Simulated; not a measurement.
# N_O (0) in a 72-atom cell of SnO2 (P4_2/mnm), part 2 of 2

Wanted: the geometry of N_O at charge 0 in SnO2 (P4_2/mnm), and the states that it brings. We take a cell of 72 host atoms with 1 O taken out and 1 N put in.

Plane-wave PAW DFT, r2SCAN; relaxation and single points of a defect supercell.

So far: The structure; Geometry, r2SCAN.

### Step 2. Geometry, r2SCAN (continued)

Level of this step: plane-wave PAW DFT, r2SCAN; relaxation of all atoms of a defect supercell; PAW set soft_1.

The steps of the relaxation:

```csv
step,energy less that of the first step (eV),largest force component (eV/Å)
1,0.0000,1.9951
2,-1.4720,0.8069
3,-1.8216,0.1198
4,-1.8288,0.0224
5,-1.8291,0.0057
```

The atoms that moved most (Å, from the sites as typed, ahead of the random displacement, the mean shift of all atoms taken out):

```csv
atom,dx,dy,dz,length
Sn25,-0.040,0.040,0.000,0.057
Sn62,0.020,-0.021,-0.016,0.033
O45,0.023,-0.023,0.000,0.033
Sn68,0.021,-0.020,0.016,0.033
O29,-0.025,0.017,-0.008,0.031
O35,-0.024,0.017,0.009,0.031
O36,-0.016,0.024,0.008,0.030
O30,-0.015,0.023,-0.008,0.028
```

The largest force component ends at 0.0057 eV/Å, within the tolerance of 0.02 eV/Å. The energy fell by 1.83 eV, counted from the randomly displaced start.

Neighbours of N28 at the end:

```csv
atom,distance (Å)
Sn25,2.094
Sn62,2.109
Sn68,2.109
O45,2.665
O30,2.928
O36,2.929
O35,2.929
O29,2.929
O18,2.930
O65,2.930
O71,2.931
O12,2.931
```

### Step 3. Levels and charges at this geometry

Defect states can disperse in a cell of this size, so the energy is taken again at a 2×2×2 shifted mesh, on the relaxed structure. This run also reports how far each state near the gap is spread, and the spin density at the nuclei.

The sampling is now a 2×2×2 shifted mesh.

Input file q0_M1.point/input.yaml:

```yaml
crystal:
  checkpoint: "../q0_M1.relax.run"
  host: checkpoint
basis:
  ecutwfc: 500
  xc_grid: 2
hamiltonian:
  xc: r2scan
  pseudopotentials: { kind: paw, paw: { folder: soft_1 } }
kpoints:
  mp_grid: { grid: [2, 2, 2], shift: [0.5, 0.5, 0.5] }
magnetization:
  spin_polarized: true
  initial_magnetization: 1
  spin_locking: { lock_magnetization: hard }
scf:
  occupations: { method: fermi_dirac, width: 0.01 }
  max_iter: 100
output:
  forces: true
  eigenvalues: true
  charged_corrections:
    epsilon: [4.6, 4.6, 4.91]
    static_epsilon: [13.48, 13.48, 10.42]
    defect_position: [0.402971, 0.597029, 0.5]
  eigenstates: { localisation: true }
  populations: true
  efg: {}
  band_densities: [{ bands: [v1, v1] }, { bands: [c1, c1] }]
  write_density: true
  write_potential: true
  volumetric_format: npy
checkpoint:
  read: "../q0_M1.relax.run"
  write: "../q0_M1.point.run"
  compress: false
  write_wavefunctions: false
  write_every: 100000
```

On the command line:

```bash
$ dft run input.yaml --threads 4 --pin off --max-ram 15073MiB --backend cpu --events-out ev --progress --plain --runs-dir out
```

Numbers of over 12 decimals in the logs are rounded to 6 here.

Output:

```text
[...]
crystal.checkpoint: the structure is that of <dir>, a `relax` run, at its step 5: its result, under r2scan at a charge of 0 e; 72 atoms read, 0 with a starting moment; crystal.structure_sha256 for this input is
Sn: output.efg is read without spin–orbit coupling, which moves field gradients at and beside such atoms by some per cent and up to a factor of two; PAW files take it under magnetization.noncollinear and magnetization.spin_orbit
[...]
Crystal: 72 atoms, lattice volume = 869.415 Å³
Basis set: ecut = 500 eV, 22119 PW (Γ), exchange–correlation on 144×144×144 points (8 copies of the dense FFT grid, shifted against one another)
Bands: 384, of which v1, the nominal top of the filled ones, is band 312 counted from 1 (311 counted from 0)
Symmetry: 1 space group operations
[...]
k-points: 4 of 8 (time reversal used)
[...]
Stability of the state it starts from, as read at its close in the collinear treatment: not read, because the mixer in use, unlike msr1, does not test its closes by its own steps (another_mixer); its run was given moments
Starting moments: Σ|m| = 1 μB on 72 of 72 sites; this step starts from the density that it was given
[...]
SCF iter   6: F=-172045.044413 eV  HF=-172045.044413 eV  |F-HF|=2.75e-8  |Δ(HF+E_count)|=   6.81e-8  Δρ=1.72e-6 (↑1.72e-6 ↓1.64e-6)  dr2=5.70e-8  dr2_τ=1.05e-9  dr2_m=1.15e-9  M=1.000 μB ∫|m|=1.147 μB  ethr=1.61e-11  ⟨swp⟩=12.0  Hψ=21117  notcnv=0
SCF 1 converged in 6 iterations: F = -172045.044413 eV  dr2 = 5.70e-8
[...]
this state was not tested for a lower state beside it, because the mixer in use, unlike msr1, does not test its closes by its own steps (another_mixer; see scf.mixing.algorithm and scf.lower_state_search)
SCF converged after 6 iterations
Magnetization: 1.0000 μB (312.0000 up, 311.0000 down)
Absolute magnetization: 1.1509 μB (∫|ρ↑−ρ↓|, with the PAW one-centre terms)
[...]
Per-site moments (μB) at R_I (Å): [(0.000188218, 0.848470), (-2.075043349094965e-5, 0.848967), (-0.000118246, 0.848848), [... 69 left out ...]
Free energy (F): -172045.044413 eV
[...]
Internal energy: -172045.044413 eV  (E = F + TS)
E sigma→0 (E₀):  -172045.044413 eV
Fermi energy:    9.860775 (↑ 10.312197, ↓ 9.853111) eV
[...]
--- Forces (eV/Å), atoms counted from 1 ---
  atom   1  Sn    -0.00496569     0.00252218    -0.00141211
  atom   2  Sn     0.00052579    -0.00090443    -0.00068726
  [... 9 atoms left out ...]
  atom  12  O     -0.00157838     0.00275428     0.00486662
  [... 5 atoms left out ...]
  atom  18  O     -0.00131985    -0.00103772     0.00142685
  [... 6 atoms left out ...]
  atom  25  Sn    -0.00061128    -0.00110117    -0.00397120
  [... 2 atoms left out ...]
  atom  28  N     -0.00607461     0.00249114     0.00107152
  [... 1 atom left out ...]
  atom  30  O     -0.00506758     0.00162199     0.00039742
  [... 14 atoms left out ...]
  atom  45  O      0.00160884    -0.00164287    -0.00057452
  [... 16 atoms left out ...]
  atom  62  Sn     0.00480674     0.00021940    -0.00635708
  [... 2 atoms left out ...]
  atom  65  O      0.00497963     0.00444397    -0.00288008
  [... 2 atoms left out ...]
  atom  68  Sn    -0.00480490    -0.00804656     0.00222597
  [... 2 atoms left out ...]
  atom  71  O      0.00226016     0.00467253    -0.00213299
  [... 1 atom left out ...]
  max |Σ_I F_I| component: 3.74e-3 eV/Å
--- PAW observables at the nuclei: V_zz in 10²¹ V/m², potentials from the cell's mean, atoms counted from 1 ---
  [... 22 lines on atoms farther from the defect left out ...]
  atom  12  O  V_zz =   -10.199232   η = 0.0723   by run symmetry: allowed
            electrostatic potential = -627.005202 V   contact ρ = 2155.509674 e/Å³   contact ρ_s (e/Å³): all electrons +0.029600, valence +0.053287
  [... 10 lines on atoms farther from the defect left out ...]
  atom  18  O  V_zz =   -10.202220   η = 0.0719   by run symmetry: allowed
[...]
atom  25  Sn V_zz =    +9.457278   η = 0.7420   by run symmetry: allowed
[...]
atom  28  N  V_zz =    +8.039439   η = 0.1217   by run symmetry: allowed
[...]
atom  30  O  V_zz =   -10.213152   η = 0.1451   by run symmetry: allowed
[...]
atom  45  O  V_zz =    -9.838897   η = 0.0707   by run symmetry: allowed
[...]
atom  62  Sn V_zz =    -8.295238   η = 0.3529   by run symmetry: allowed
[...]
atom  65  O  V_zz =   -10.201573   η = 0.0725   by run symmetry: allowed
[...]
atom  68  Sn V_zz =    -8.293311   η = 0.3535   by run symmetry: allowed
[...]
atom  71  O  V_zz =   -10.198236   η = 0.0728   by run symmetry: allowed
[...]
--- Band table (eV; the first three rows and the last of 8) ---
[...]
[... further k-points left out ...]
--- Löwdin populations: 72 sites ---
  site symbol       q [e]    m [muB]
     0     Sn     12.1431     0.0000
     1     Sn     12.1411    -0.0001
  [... 9 atoms left out ...]
    11      O      6.8645     0.0121
  [... 5 atoms left out ...]
    17      O      6.8644     0.0123
  [... 6 atoms left out ...]
    24     Sn     12.1886    -0.0168
  [... 2 atoms left out ...]
    27      N      5.6976     0.9720
  [... 1 atom left out ...]
    29      O      6.8646     0.0075
  [... 14 atoms left out ...]
    44      O      6.8651     0.0020
  [... 16 atoms left out ...]
    61     Sn     12.1934    -0.0177
  [... 2 atoms left out ...]
    64      O      6.8644     0.0123
  [... 2 atoms left out ...]
    67     Sn     12.1933    -0.0177
  [... 2 atoms left out ...]
    70      O      6.8645     0.0122
  [... 1 atom left out ...]
  spilling = 0.005018 (of n_electrons = 623.000000)
--- Band densities, each state counted as filled ---
  window                                       electrons  max residual (eV)  cut levels
  bands: [v1, v1]                    1.000000 + 1.000000             8.0e-5           0
  bands: [c1, c1]                    1.000000 + 1.000000             9.1e-5           0
```

Wall time 6.2 min (4 threads of Arm Neoverse V1, shared host); peak memory 8 GiB; 24 min of CPU time.

Under r2SCAN at a 2×2×2 shifted mesh the largest force component on this structure is 0.01 eV/Å.

From eigenstates.tsv, first k-point; energies on the run's zero. The participation number counts the atoms that a state is spread over, of 72; bands count from 0.

```csv
spin,band,energy (eV),occupation,participation,largest share on,share
down,305,8.391,1.00,34.7,O5,0.06
down,306,8.425,1.00,38.2,O58,0.04
down,307,8.444,1.00,33.4,O24,0.06
down,308,8.547,1.00,12.7,N28,0.25
down,309,8.595,1.00,12.7,N28,0.23
down,310,8.764,1.00,47.7,O58,0.03
down,311,10.940,0.00,1.9,N28,0.73
down,312,11.897,0.00,66.4,N28,0.04
down,313,13.398,0.00,46.7,Sn38,0.04
down,314,13.427,0.00,47.6,Sn56,0.04
down,315,13.618,0.00,69.2,Sn7,0.02
up,306,8.377,1.00,31.1,O45,0.08
up,307,8.381,1.00,26.8,N28,0.10
up,308,8.434,1.00,32.7,O29,0.06
up,309,8.446,1.00,33.1,O16,0.05
up,310,8.477,1.00,28.8,N28,0.08
up,311,8.775,1.00,48.3,O58,0.03
up,312,11.847,0.00,69.5,Sn7,0.02
up,313,13.386,0.00,49.1,Sn38,0.04
up,314,13.399,0.00,49.9,Sn56,0.04
up,315,13.601,0.00,69.8,Sn7,0.02
up,316,14.096,0.00,61.2,Sn13,0.03
```

Under r2SCAN at the first k-point of a 2×2×2 shifted mesh, the highest filled state is spin up, spread over 48 of 72 atoms, and the lowest empty one, 2.16 eV above it, is spin down, spread over 2 of 72 atoms.

Valence electrons by atom (Löwdin), nearest atoms first, with the excess over far atoms of the same element, which can also hold differences between inequivalent host sites (the log counts sites from 0):

```csv
atom,distance from the centre (Å),electrons,excess
N28,0.02,5.698,-
Sn62,2.10,12.193,0.052
Sn68,2.10,12.193,0.052
Sn25,2.11,12.189,0.047
O45,2.65,6.865,0.001
O65,2.92,6.864,0.001
O71,2.92,6.864,0.001
O18,2.93,6.864,0.001
```

The largest moments in the atoms' spheres: N28 0.73, O65 0.01, O18 0.01, O71 0.01, O12 0.01, O30 0.01 μB.

Contact couplings A = (2/3) μ0 ge μB gN μN ρs / (2S h), for each element's most abundant magnetic isotope:

```csv
atom,isotope,distance from the centre (Å),contact spin density (e/Å³),A (MHz)
Sn68,119Sn,2.10,-1.42,353.0
Sn62,119Sn,2.10,-1.42,352.8
Sn25,119Sn,2.11,-1.32,328.1
N28,14N,0.02,0.959,45.9
Sn43,119Sn,4.69,-0.115,28.7
Sn19,119Sn,3.80,-0.0382,9.5
Sn31,119Sn,3.80,-0.0381,9.5
Sn56,119Sn,4.97,-0.0315,7.8
Sn44,119Sn,4.25,-0.0315,7.8
Sn32,119Sn,4.26,-0.0314,7.8
```

Spin density in the ab plane at fractional z = 0.500, through the centre, with atoms of Sn and O and N within 0.45 Å of it.

Ten even steps from '_' (-0.11 × 1e-1 e/Å³) to '@' (9.85 × 1e-1 e/Å³), each cell a mean:
```
______________________________________________________
______________________________________________________
______________________________________________________
______________________________________________________
______________________________________________________
______________________________________________________
______________________________________________________
____________________..::::____________________________
____________________::@@##::__________________________
________________..==%%++++..__________________________
________________..==@@--______________________________
__________________..::..______________________________
______________________________________________________
______________________________________________________
______________________________________________________
______________________________________________________
______________________________________________________
______________________________________________________
______________________________________________________
______________________________________________________
______________________________________________________
______________________________________________________
______________________________________________________
______________________________________________________
```
Columns run along a (9.5 Å), rows up along b (9.5 Å). Atoms in or near the plane, at fractional coordinates: Sn at (0.25, 0.25), O at (0.10, 0.40), O at (0.40, 0.10), Sn at (0.25, 0.75), O at (0.10, 0.90), N at (0.40, 0.60), Sn at (0.75, 0.25), O at (0.60, 0.40), O at (0.90, 0.10), Sn at (0.75, 0.75), O at (0.60, 0.90), O at (0.90, 0.60).

Valence density in the ab plane at fractional z = 0.500, through the centre, with atoms of Sn and O and N within 0.45 Å of it. It is the smooth field of the valence electrons, not physical close to the nuclei.

Ten even steps from '_' (0 e/Å³) to '@' (11 e/Å³), each cell a mean:
```
____....______________________....____________________
__::++==..__________________..--++--__________________
__::++==..__________________..==**--__________________
____....______________________..::..__________________
__________::====..____________________::==--__________
__________==@@@@--__________________..**@@##::________
__________--****::__________________..++##++..________
____________....______________________..::..__________
__________________..::::..____________________::--::__
__________________..::::..____________________--**==..
____________________..::..____________________..--::__
______________________________________________________
____....________________________..____________________
__::==++..____________________--++--__________________
__::++++..__________________..==**--__________________
____....______________________..::..__________________
__________..--==..____________________::==--__________
__________==%%@@==__________________..**@@##::________
__________--####--__________________..++%%++..________
____________..::______________________..::..__________
__________________..----..____________________::--::__
__________________..++**--____________________--**==..
__________________..::--..____________________..--::__
______________________________________________________
```
Columns run along a (9.5 Å), rows up along b (9.5 Å). Atoms in or near the plane, at fractional coordinates: Sn at (0.25, 0.25), O at (0.10, 0.40), O at (0.40, 0.10), Sn at (0.25, 0.75), O at (0.10, 0.90), N at (0.40, 0.60), Sn at (0.75, 0.25), O at (0.60, 0.40), O at (0.90, 0.10), Sn at (0.75, 0.75), O at (0.60, 0.90), O at (0.90, 0.60).

Electrostatic potential energy in the ab plane at fractional z = 0.500, through the centre, with atoms of Sn and O and N within 0.45 Å of it. With pseudopotentials it is smooth inside the atoms' cores, unlike the true potential.

Ten even steps from '_' (-28 eV) to '@' (16 eV), each cell a mean:
```
%%##==++@@@@@@@@@@@@@@@@%%%%%%**++##@@@@@@@@@@@@@@@@%%
%%::____==@@@@@@@@@@@@@@@@@@**____..%%@@@@@@@@@@@@@@@@
%%::____==%%%%%%%%@@@@@@@@@@++______##%%%%%%%%@@@@@@@@
@@##====**==----++##%%@@@@@@@@++--++**==--==**%%@@@@@@
@@@@@@%%==::++++::++%%@@@@@@@@@@%%##----++--::**%%@@@@
@@@@@@##::++@@@@==--##@@@@@@@@@@%%**::##@@%%::++%%@@@@
@@@@@@##----%%##::==%%@@@@@@@@@@%%**::++@@**::**%%@@@@
@@@@@@%%**--::::--######%%@@@@@@@@%%==::::::==####%%@@
@@@@@@@@%%##**####++____--%%@@@@@@%%%%##****##::__::##
@@@@@@@@@@@@@@@@%%--____..##@@@@@@@@@@@@@@@@##..____++
%%@@@@@@@@@@@@@@@@**....==%%%%@@@@@@@@@@@@@@@@==..::##
%%%%@@@@@@@@@@@@@@@@%%%%%%%%%%%%@@@@@@@@@@@@@@@@%%%%%%
%%##++++%%@@@@@@@@@@@@@@%%%%%%**++##@@@@@@@@@@@@@@@@%%
%%--____==@@@@@@@@@@@@@@@@@@**..__..##@@@@@@@@@@@@@@@@
%%--____--%%%%%%%%@@@@@@@@@@**______**%%%%%%%%@@@@@@@@
@@##==--**++----++##%%@@@@@@@@++--==**==--==**%%@@@@@@
@@@@@@%%++::====::++%%@@@@@@@@@@%%##----++--::##%%@@@@
@@@@@@##--==@@@@==--##@@@@@@@@@@%%**::##@@%%::++%%@@@@
@@@@@@%%----%%%%----##@@@@@@@@@@%%**::**@@**::**%%@@@@
@@@@@@%%**::::::::**####@@@@@@@@@@%%==::::::==####%%@@
@@@@@@@@%%##****##++....==@@@@@@@@%%%%******##::__::##
@@@@@@@@@@@@%%@@@@--____..%%@@@@@@@@@@@@%%@@##..____++
%%@@@@@@@@@@@@@@@@##::..==%%%%@@@@@@@@@@@@@@@@==..::##
%%%%@@@@@@@@@@@@@@@@%%%%%%%%%%%%@@@@@@@@@@@@@@@@%%%%%%
```
Columns run along a (9.5 Å; values clipped at the 3rd and 97th percentile), rows up along b (9.5 Å). Atoms in or near the plane, at fractional coordinates: Sn at (0.25, 0.25), O at (0.10, 0.40), O at (0.40, 0.10), Sn at (0.25, 0.75), O at (0.10, 0.90), N at (0.40, 0.60), Sn at (0.75, 0.25), O at (0.60, 0.40), O at (0.90, 0.10), Sn at (0.75, 0.75), O at (0.60, 0.90), O at (0.90, 0.60).

From the caveats of place-levels on the r2SCAN run of this state at a 2×2×2 shifted mesh, each cut to its opening words:

- charge 0 (1 μB): flagged: stability check not made

### Step 4. Summary of results

| Quantity | Value |
| --- | --- |
| charge | 0 |
| total moment | 1.00 μB, locked in the input |
| energy gained in the first finished relaxation of this state as set up | 1.83 eV, from the randomly displaced start |
| largest displacement from the ideal sites | 0.06 Å |
| neighbours of N28 | Sn 2.09, Sn 2.11, Sn 2.11, O 2.66, O 2.93, O 2.93, O 2.93, O 2.93, O 2.93, O 2.93, O 2.93, O 2.93 Å |
| move of N28 off its site | 0.02 Å |
| highest filled state at the first k-point | spin up, spread over 48 of 72 atoms |
| lowest empty state at the first k-point | 2.16 eV above it, spin down, spread over 2 of 72 atoms |
| largest moment in an atom's sphere | 0.73 μB on N28 |
| largest contact hyperfine coupling | 353 MHz (119Sn, Sn68) |

In words: At charge 0 the cell relaxes by 1.83 eV from its start (a figure that depends in part on that start) in its first finished relaxation; after the last one (r2SCAN) atoms stand up to 0.06 Å from the ideal sites; at the first k-point the highest filled state is spread over 48 of 72 atoms and the lowest empty one lies 2.16 eV above it. place-levels (r2SCAN) holds charge 0 at 1 μB, and puts (0/−1) at 1.62 eV above the valence top, with a gap of 1.80 eV. The energy fell by 1.829 eV from the randomly displaced start; against the sites as typed, Sn25 ends farthest off, by 0.06 Å, once the mean shift is taken out. Keep in mind: r2SCAN makes the gap too small and tends to spread out bound carriers; spin–orbit coupling, which can matter with heavy atoms, is left out.

[Logs are printed without paths, hosts, clocks, repeated set-up lines and the standing remarks that a program may print on its own settings, such as how far it seeks lower states.]

[Hosts, paths, dates, database ids (printed as entryN), source tags and the programs' standing remarks are cut or masked in the printed files.]

[A defect's name tells the site on which it was built; relaxed atoms can leave that site.]

[For some hosts the program warned that the k-mesh of the response run may be too coarse for force constants and the static dielectric constant; such warnings are not shown here.]
